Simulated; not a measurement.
# V_C (site 1) (−2) in a 108-atom cell of SiC (P6_3mc)

Wanted: the geometry of V_C (site 1) at charge −2 in SiC (P6_3mc), and the states that it brings. We take a cell of 108 host atoms with 1 C taken out.

Calculated with an electronic-structure code; plane-wave PAW DFT, r2SCAN; relaxation and single points of a defect supercell at fixed charge in a uniform background.

### Step 1. The starting structure

The cell holds 107 atoms: 54 Si and 53 C. Cell: a = 9.236 Å, b = 9.236 Å, c = 15.108 Å, α = 90.0°, β = 90.0°, γ = 120.0°. It derives from SiC (space group P6_3mc). Nearest the centre at fractional (0.556, 0.444, 0.542): Si88 at 1.89 Å, Si53 at 1.89 Å, Si100 at 1.89 Å, Si51 at 1.89 Å, C47 at 3.08 Å, C94 at 3.08 Å, C106 at 3.08 Å, C11 at 3.08 Å. The cell carries charge −2.

Known beforehand: the electronic dielectric constant, (7.09, 7.09, 7.35), and the static one, (10.43, 10.43, 10.95), computed on the host (DFPT, PBEsol, on the r2SCAN cell), and a cell off the functional's own equilibrium shifts the ionic part.

The cell's shortest repeat is 9.2 Å.

### Step 2. Geometry, r2SCAN

Each atom starts 0.05 Å or so off its site in a random direction: a symmetric start keeps its symmetry, and would miss off-centre moves and Jahn–Teller distortions. Forces are taken at one point at (¼, ¼, ¼). The cell holds 2 electrons more than the neutral one, with a uniform background that keeps it neutral on the whole.

qm2.relax/input.yaml

```yaml
crystal:
  lattice:
    - [3.07866498, 0.0, 0.0]
    - [-1.53933249, 2.66620208, 0.0]
    - [0.0, 0.0, 15.1078644]
  atoms:
    - { symbol: Si, position: [0.33333333, 0.66666667, 0.8329854] }
    - { symbol: Si, position: [0.66666667, 0.33333333, 0.3329854] }
    - { symbol: Si, position: [0.66666667, 0.33333333, 0.66650102] }
    - { symbol: Si, position: [0.33333333, 0.66666667, 0.16650102] }
    - { symbol: Si, position: [0.0, 0.0, 0.49972248] }
    - { symbol: Si, position: [0.0, 0.0, 0.99972248] }
    - { symbol: C, position: [0.0, 0.0, 0.87436694] }
    - { symbol: C, position: [0.0, 0.0, 0.37436694] }
    - { symbol: C, position: [0.33333333, 0.66666667, 0.70799668] }
    - { symbol: C, position: [0.66666667, 0.33333333, 0.20799668] }
    - { symbol: C, position: [0.66666667, 0.33333333, 0.54152848] }
    - { symbol: C, position: [0.33333333, 0.66666667, 0.04152848] }
  supercell: [3, 3, 1]
  defects: [{ vacancy: 58 }]
total_charge: -2
basis:
  ecutwfc: 500
  xc_grid: 2
hamiltonian:
  xc: r2scan
  pseudopotentials: { kind: paw, paw: { folder: soft_1 } }
kpoints:
  mp_grid: { grid: [1, 1, 1], shift: [0.25, 0.25, 0.25] }
scf:
  occupations: { method: fixed }
  max_iter: 60
output:
  forces: true
  charged_corrections:
    epsilon: [7.09, 7.09, 7.35]
    static_epsilon: [10.43, 10.43, 10.95]
relax:
  f_tol: 0.02
  max_steps: 80
  random_displacement: { amplitude: 0.05, seed: 7300 }
checkpoint:
  write: "../qm2.relax.run"
  compress: false
  write_wavefunctions: true
  write_every: 100000
```

Started as:

```console
$ dft run input.yaml --threads 4 --pin off --max-ram 15073MiB --backend cpu --events-out ev --progress --plain --runs-dir out
```

Numbers of over 12 decimals in the logs are rounded to 6 here.

The program printed:

```text
[... repeated set-up lines and file paths are left out, and long positions are rounded to six places ...]
Engine: dft, aarch64-unknown-linux-gnu
Pseudopotentials: kind: paw
Pseudopotential: Si, paw, valence charge 4, recommended cutoff 500 eV (meta_gga), soft_1/Si.paw
Pseudopotential: C, paw, valence charge 4, recommended cutoff 500 eV (meta_gga), soft_1/C.paw
Functional definition: r2SCAN
  parameter k0 = 0.174
  parameter k1 = 0.065
  parameter a1 = 4.9479
  exchange = r2scan_x(k0 = k0, k1 = k1, a1 = a1)
  correlation = r2scan_c
Crystal: 107 atoms, lattice volume = 1116.095 Å³
Basis set: ecut = 500 eV, 28399 PW (Γ), exchange–correlation on 144×144×240 points (8 copies of the dense FFT grid, shifted against one another)
Bands: 322, of which v1, the nominal top of the filled ones, is band 215 counted from 1 (214 counted from 0)
Symmetry: 1 space group operations
k-points: 1
Non-local potential: Si, projectors of the file, l = 0: 2, l = 1: 2, l = 2: 1
Non-local potential: C, projectors of the file, l = 0: 2, l = 1: 2, l = 2: 1
PAW form: soft (Blöchl's): semilocal exchange-correlation on the pseudo side does not see the compensation charge
PAW frozen core: Si, regenerated for the run's functional (the file was generated under x = pbe(κ = 0.804, μ = 0.219515), c = pbe(β = 0.066725))
PAW frozen core: C, regenerated for the run's functional (the file was generated under x = pbe(κ = 0.804, μ = 0.219515), c = pbe(β = 0.066725))
PAW one-centre angular grid: Si, 302 points (default); XC on 160 Gauss nodes
PAW one-centre angular grid: C, 302 points (default); XC on 219 of its mesh's 2255 points in the sphere
Initial density: superposition of atomic densities (chi_scale 0.1, normalization cell, long waves kept (reshape's long-wave potential 0.15 eV rms))
Initial wavefunctions: pseudopotential atomic-orbital guess
Functional: x = r2scan, c = r2scan; τ floored in thin density (d = 2e-4 eV/Å³)
SCF iter   1: F=—  HF=-47906.040333 eV  |F-HF|=—  |Δ(HF+E_count)|=         —  Δρ=1.29e-1  dr2=2.30e2  dr2_τ=2.68e1  ethr=3.10e-3  ⟨swp⟩=5.0  Hψ=1105  notcnv=0  defer=104
preconditioner: auto → Resta (q_TF=auto, 2.327 Å⁻¹)  ε∞=3.9  [insulator: Δε(μ)=0.169 eV  Ē_g=13.567 eV  n_scr=244 (ndim 8)  ℏωp=23.0 eV  f_vac=0.000  ε∞_Penn≈3.9]
SCF iter   2: F=—  HF=-47850.159785 eV  |F-HF|=—  |Δ(HF+E_count)|=    5.59e1  Δρ=4.77e-2  dr2=2.40e1  dr2_τ=2.60e0  ethr=3.10e-3  ⟨swp⟩=4.0  Hψ=754  notcnv=0  defer=101
SCF iter   3: F=—  HF=-47851.904223 eV  |F-HF|=—  |Δ(HF+E_count)|=    1.74e0  Δρ=2.00e-2  dr2=6.23e0  dr2_τ=1.02e-1  ethr=3.10e-3  ⟨swp⟩=3.0  Hψ=428  notcnv=0  defer=104
SCF iter   4: F=—  HF=-47852.607769 eV  |F-HF|=—  |Δ(HF+E_count)|=   7.04e-1  Δρ=1.07e-2  dr2=1.12e1  dr2_τ=5.82e-2  ethr=1.45e-3  ⟨swp⟩=3.0  Hψ=343  notcnv=0  defer=104
SCF iter   5: F=—  HF=-47852.372804 eV  |F-HF|=—  |Δ(HF+E_count)|=   2.35e-1  Δρ=7.23e-3  dr2=2.21e0  dr2_τ=1.39e-2  ethr=1.45e-3  ⟨swp⟩=3.0  Hψ=339  notcnv=0  defer=104
SCF iter   6: F=—  HF=-47852.172969 eV  |F-HF|=—  |Δ(HF+E_count)|=   2.00e-1  Δρ=4.69e-3  dr2=9.35e-1  dr2_τ=1.97e-3  ethr=5.13e-4  ⟨swp⟩=2.0  Hψ=224  notcnv=0  defer=104
SCF iter   7: F=—  HF=-47852.070842 eV  |F-HF|=—  |Δ(HF+E_count)|=   1.02e-1  Δρ=2.05e-3  dr2=2.31e-1  dr2_τ=1.70e-3  ethr=2.18e-4  ⟨swp⟩=3.0  Hψ=267  notcnv=0  defer=105
SCF iter   8: F=—  HF=-47852.064456 eV  |F-HF|=—  |Δ(HF+E_count)|=   6.39e-3  Δρ=6.26e-4  dr2=7.87e-3  dr2_τ=1.53e-4  ethr=5.36e-5  ⟨swp⟩=2.0  Hψ=332  notcnv=0  defer=105
SCF iter   9: F=—  HF=-47852.064367 eV  |F-HF|=—  |Δ(HF+E_count)|=   8.87e-5  Δρ=2.53e-4  dr2=1.67e-3  dr2_τ=3.63e-5  ethr=1.83e-6  ⟨swp⟩=2.0  Hψ=351  notcnv=0  defer=105
SCF iter  10: F=—  HF=-47852.064352 eV  |F-HF|=—  |Δ(HF+E_count)|=   1.54e-5  Δρ=7.88e-5  dr2=2.07e-4  dr2_τ=4.09e-6  ethr=3.88e-7  ⟨swp⟩=3.0  Hψ=403  notcnv=0  defer=105
SCF iter  11: F=—  HF=-47852.064369 eV  |F-HF|=—  |Δ(HF+E_count)|=   1.74e-5  Δρ=4.18e-5  dr2=5.07e-5  dr2_τ=5.93e-7  ethr=4.81e-8  ⟨swp⟩=3.0  Hψ=421  notcnv=0  defer=105
SCF iter  12: F=-47852.064361 eV  HF=-47852.064368 eV  |F-HF|=6.60e-6  |Δ(HF+E_count)|=   1.27e-6  Δρ=1.24e-5  dr2=8.25e-6  dr2_τ=7.19e-8  ethr=2.33e-9  ⟨swp⟩=3.0  Hψ=930  notcnv=0
SCF 1 converged in 12 iterations: F = -47852.064361 eV  dr2 = 8.25e-6
  greatest PAW one-centre occupation: 0.673 electrons in one spin orbital (limit 2), on the C atom at site 69 (counted from 0), in its partial waves of l = 0
relax step   1: F+E_penalty+E_count = -47852.06436136 eV  Δ(F+E_penalty+E_count) = +0.000e0 eV  max|allowed force component| = 2.116e0 eV/Å  Δτ_max = 0.0000 Å  (12 SCF iters, dr2 threshold 1.00e-5 eV, accepted)
[... the SCF cycles and remarks between the steps are left out from here to the last step ...]
relax step   2: F+E_penalty+E_count = -47855.36481016 eV  Δ(F+E_penalty+E_count) = -3.300e0 eV  max|allowed force component| = 1.607e0 eV/Å  Δτ_max = 0.1848 Å  (6 SCF iters, dr2 threshold 1.00e-4 eV, accepted)
relax step   3: F+E_penalty+E_count = -47856.54543624 eV  Δ(F+E_penalty+E_count) = -1.181e0 eV  max|allowed force component| = 6.805e-1 eV/Å  Δτ_max = 0.1975 Å  (6 SCF iters, dr2 threshold 1.00e-4 eV, accepted)
relax step   4: F+E_penalty+E_count = -47856.68783869 eV  Δ(F+E_penalty+E_count) = -1.424e-1 eV  max|allowed force component| = 4.937e-1 eV/Å  Δτ_max = 0.0381 Å  (5 SCF iters, dr2 threshold 8.30e-5 eV, accepted)
relax step   5: F+E_penalty+E_count = -47856.77119307 eV  Δ(F+E_penalty+E_count) = -8.335e-2 eV  max|allowed force component| = 5.644e-1 eV/Å  Δτ_max = 0.0736 Å  (5 SCF iters, dr2 threshold 4.37e-5 eV, accepted)
relax step   6: F+E_penalty+E_count = -47856.91744369 eV  Δ(F+E_penalty+E_count) = -1.463e-1 eV  max|allowed force component| = 4.293e-1 eV/Å  Δτ_max = 0.1952 Å  (6 SCF iters, dr2 threshold 1.00e-4 eV, accepted)
relax step   7: F+E_penalty+E_count = -47856.97625655 eV  Δ(F+E_penalty+E_count) = -5.881e-2 eV  max|allowed force component| = 3.723e-1 eV/Å  Δτ_max = 0.0379 Å  (4 SCF iters, dr2 threshold 1.00e-4 eV, accepted)
relax step   8: F+E_penalty+E_count = -47857.00171334 eV  Δ(F+E_penalty+E_count) = -2.546e-2 eV  max|allowed force component| = 9.653e-2 eV/Å  Δτ_max = 0.0451 Å  (4 SCF iters, dr2 threshold 8.02e-5 eV, accepted)
relax step   9: F+E_penalty+E_count = -47857.00356270 eV  Δ(F+E_penalty+E_count) = -1.849e-3 eV  max|allowed force component| = 5.574e-2 eV/Å  Δτ_max = 0.0127 Å  (5 SCF iters, dr2 threshold 6.26e-7 eV, accepted)
SCF iter   1: F=—  HF=-47857.005313 eV  |F-HF|=—  |Δ(HF+E_count)|=         —  Δρ=3.16e-4  dr2=1.37e-3  dr2_τ=1.33e-3  ethr=2.98e-6  ⟨swp⟩=5.0  Hψ=610  notcnv=0  defer=105
SCF iter   2: F=—  HF=-47857.005176 eV  |F-HF|=—  |Δ(HF+E_count)|=   1.36e-4  Δρ=1.74e-4  dr2=3.49e-4  dr2_τ=2.39e-6  ethr=3.19e-7  ⟨swp⟩=2.0  Hψ=443  notcnv=0  defer=105
SCF iter   3: F=—  HF=-47857.005109 eV  |F-HF|=—  |Δ(HF+E_count)|=   6.70e-5  Δρ=2.79e-5  dr2=6.24e-6  dr2_τ=1.11e-6  ethr=8.12e-8  ⟨swp⟩=2.0  Hψ=404  notcnv=0  defer=105
SCF iter   4: F=—  HF=-47857.004652 eV  |F-HF|=—  |Δ(HF+E_count)|=   4.57e-4  Δρ=9.83e-6  dr2=6.70e-7  dr2_τ=4.71e-8  ethr=1.45e-9  ⟨swp⟩=2.0  Hψ=429  notcnv=0  defer=101
SCF iter   5: F=-47857.004653 eV  HF=-47857.004653 eV  |F-HF|=4.07e-8  |Δ(HF+E_count)|=   3.86e-7  Δρ=2.44e-6  dr2=8.80e-8  dr2_τ=8.80e-9  ethr=2.33e-11  ⟨swp⟩=5.0  Hψ=1075  notcnv=0
SCF 10 converged in 5 iterations: F = -47857.004653 eV  dr2 = 8.80e-8
relax step  10: F+E_penalty+E_count = -47857.00465265 eV  Δ(F+E_penalty+E_count) = -1.090e-3 eV  max|allowed force component| = 8.685e-3 eV/Å  Δτ_max = 0.0064 Å  (5 SCF iters, accepted)
NSCF: frozen V_eff on 1 k-points
the band table was solved once a step of the walk had ended and its energy, with any forces and stress, was formed, with the checks that follow a solve (1735 applications of the Hamiltonian). They found nothing against the state; [...]
iter 1 solved again at ethr=2.05e-11 eV; its pass at ethr=3.10e-3 eV (dr2=8.79e-8 eV) is discarded
SCF iter   1: F=—  HF=-47857.004653 eV  |F-HF|=—  |Δ(HF+E_count)|=         —  Δρ=2.44e-6  dr2=8.80e-8  dr2_τ=8.80e-9  ethr=2.05e-11  ⟨swp⟩=1.0  Hψ=896  notcnv=0
SCF iter   2: F=-47857.004653 eV  HF=-47857.004653 eV  |F-HF|=6.02e-9  |Δ(HF+E_count)|=   5.39e-9  Δρ=1.09e-6  dr2=1.06e-8  dr2_τ=9.27e-10  ethr=2.05e-11  ⟨swp⟩=4.0  Hψ=863  notcnv=0
SCF 11 converged in 2 iterations: F = -47857.004653 eV  dr2 = 1.06e-8
NSCF: frozen V_eff on 1 k-points
the band table was solved once a step of the walk had ended and its energy, with any forces and stress, was formed, with the checks that follow a solve (1044 applications of the Hamiltonian). They found nothing against the state; [...]
SCF converged after 2 iterations
Free energy (F): -47857.004653 eV
Harris-Foulkes:  -47857.004653 eV  (|F-HF|=6.02e-9)
Internal energy: -47857.004653 eV  (E = F + TS)
E sigma→0 (E₀):  -47857.004653 eV
Fermi energy:    10.789183 eV
--- Per-component energies (eV) ---
  E_band       = 1350.946884
  E_kinetic    = 7141.984599
  E_local      = -5124.976369  (includes V_loc(G=0)·N_el)
  E_nonlocal   = 2363.240755
  E_hartree    = 1747.885949
  E_xc         = -5447.712108
  E_vxc        = -6322.016541  (∫ρ·V_xc dr)
  E_paw        = -33373.279687  (= ΣΔE_a)
  E_vpaw       = -497.291586  (= ΣTr[D̂ρ^β])
  E_aug_tail   = 0.000807  (compensation charges beyond the density's cutoff)
  E_vtau       = 294.233307  (kinetic-family band-sum trace: ∫τ·v_τ [+ j·A + Jᵃ·Aᵃ] dr)
  E_ewald      = -15158.708196
  E_core_change = -5.440403  (= ΣΔE_core)
  E_smearing   = -0.000000  (= −TS)
  E_closure    = 0.000000  (closes the sum)
  E_deformation_potential = -35.943400  (in the stress; not in F)
  Σ components = -47857.004653   (vs F -47857.004653, Δ=0.00e0)
--- Forces (eV/Å), atoms counted from 1 ---
  atom   1  Si     0.00065645     0.00012964    -0.00003203
  atom   2  Si     0.00123791     0.00033709    -0.00129841
  [... 8 atoms left out ...]
  atom  11  C      0.00035144     0.00287660    -0.00023720
  [... 11 atoms left out ...]
  atom  23  C     -0.00229735     0.00044375    -0.00101688
  [... 23 atoms left out ...]
  atom  47  C     -0.00131114    -0.00339729     0.00122484
  [... 3 atoms left out ...]
  atom  51  Si    -0.00050195    -0.00246262    -0.00489160
  [... 1 atom left out ...]
  atom  53  Si     0.00703947     0.00173936     0.00184802
  [... 16 atoms left out ...]
  atom  70  C      0.00092365     0.00157292    -0.00228882
  [... 17 atoms left out ...]
  atom  88  Si    -0.00286965     0.00262921     0.00241281
  [... 5 atoms left out ...]
  atom  94  C     -0.00356811    -0.00141180    -0.00321411
  [... 5 atoms left out ...]
  atom 100  Si     0.00303415    -0.00866963    -0.00166926
  [... 5 atoms left out ...]
  atom 106  C     -0.00268468     0.00076757     0.00133617
  [... 1 atom left out ...]
  max |Σ_I F_I| component: 5.14e-2 eV/Å
--- Charged-cell corrections in eV (Makov–Payne, q = -2.000 e, ε = [10.430, 10.430, 10.950]) ---
  F (periodic)     = -47857.004653  (uncorrected; the corrections below are reported, never added to it)
  E_corr1          = +0.666091  (monopole, q²α_M/2ε̄L, of the cell on which ε is isotropic)
  F Makov-Payne    = -47856.338562  (F + E_corr1; no measured alignment; for a localised charge, not one spread in a band: unchecked)
  no potential alignment in this run, which stands beside a crystal: run the host's input off dft write-host-input, and read the two finished runs by dft place-levels (neither reads a slab, a wire or a sheet, whose cell leaves a vacuum)
--- Band table (eV) ---
  k-point 0: bands = ["-6.6141", "-6.1922", "-6.1286", "-6.1134", [... 314 left out ...] "17.9830", "18.0186", "18.0418", "18.0630"]
--- Relaxed structure (10 steps of the walk, 10 accepted, 0 SCFs on fresh bases) ---
  F+E_penalty+E_count = -47857.00465265 eV   max|allowed force component| = 8.685e-3 eV/Å
  atoms:
    - { symbol: Si, position: [0.112490, 0.219941, 0.832163] }
    - { symbol: Si, position: [0.219308, 0.111635, 0.332654] }
    [... 8 atoms left out ...]
    - { symbol: C, position: [0.216274, 0.105212, 0.541597] }
    [... 11 atoms left out ...]
    - { symbol: C, position: [0.225384, 0.441395, 0.540115] }
    [... 23 atoms left out ...]
    - { symbol: C, position: [0.551322, 0.114557, 0.543203] }
    [... 3 atoms left out ...]
    - { symbol: Si, position: [0.565893, 0.432982, 0.663547] }
    [... 1 atom left out ...]
    - { symbol: Si, position: [0.341582, 0.325693, 0.496197] }
    [... 16 atoms left out ...]
    - { symbol: C, position: [0.557790, 0.773874, 0.540140] }
    [... 17 atoms left out ...]
    - { symbol: Si, position: [0.627314, 0.371794, 0.514904] }
    [... 5 atoms left out ...]
    - { symbol: C, position: [0.884839, 0.448006, 0.543188] }
    [... 5 atoms left out ...]
    - { symbol: Si, position: [0.673575, 0.657787, 0.496080] }
    [... 5 atoms left out ...]
    - { symbol: C, position: [0.894005, 0.782937, 0.541555] }
    [... 1 atom left out ...]
```

The job ended after 3.8 min (4 threads of Arm Neoverse V2, shared host; peak memory 2.9 GiB; 15 min of CPU time).

The steps of the relaxation:

| step | energy less that of the first step (eV) | largest force component (eV/Å) |
| --- | --- | --- |
| 1 | 0.0000 | 2.1156 |
| 2 | -3.3004 | 1.6074 |
| 3 | -4.4811 | 0.6805 |
| 4 | -4.6235 | 0.4937 |
| 5 | -4.7068 | 0.5644 |
| 6 | -4.8531 | 0.4293 |
| 7 | -4.9119 | 0.3723 |
| 8 | -4.9374 | 0.0965 |
| 9 | -4.9392 | 0.0557 |
| 10 | -4.9403 | 0.0087 |

The atoms that moved most (Å, from the sites as typed, ahead of the random displacement, the mean shift of all atoms taken out):

| atom | dx | dy | dz | length |
| --- | --- | --- | --- | --- |
| Si88 | -0.541 | 0.312 | 0.227 | 0.664 |
| Si51 | 0.149 | -0.087 | -0.047 | 0.179 |
| Si53 | 0.112 | -0.057 | -0.056 | 0.137 |
| Si100 | 0.105 | -0.067 | -0.057 | 0.137 |
| C91 | -0.093 | 0.055 | 0.035 | 0.114 |
| C57 | 0.078 | -0.047 | -0.047 | 0.102 |
| Si38 | -0.046 | 0.064 | 0.052 | 0.094 |
| Si85 | -0.077 | 0.009 | 0.052 | 0.094 |

The largest force component ends at 0.0087 eV/Å, within the tolerance of 0.02 eV/Å. The energy fell by 4.94 eV, counted from the randomly displaced start.

The atoms nearest to the centre after the run:

| atom | distance (Å) |
| --- | --- |
| Si88 | 1.223 |
| Si100 | 1.842 |
| Si53 | 1.847 |
| Si51 | 1.852 |
| C57 | 2.990 |
| C91 | 2.997 |
| C94 | 3.025 |
| C47 | 3.028 |
| C70 | 3.032 |
| C23 | 3.036 |

Among the atoms that came to bonding distance: Si51–Si88 2.45 Å (from 3.08); Si53–Si88 2.47 Å (from 3.08); Si100–Si88 2.47 Å (from 3.08).

(Part 1 of 2 ends here.)

[Logs are printed without paths, hosts, clocks, repeated set-up lines and the standing remarks that a program may print on its own settings, such as how far it seeks lower states.]

[Hosts, paths, dates, database ids (printed as entryN), source tags and the programs' standing remarks are cut or masked in the printed files.]

[A defect's name tells the site on which it was built; relaxed atoms can leave that site.]

[For some hosts the program warned that the k-mesh of the response run may be too coarse for force constants and the static dielectric constant; such warnings are not shown here.]
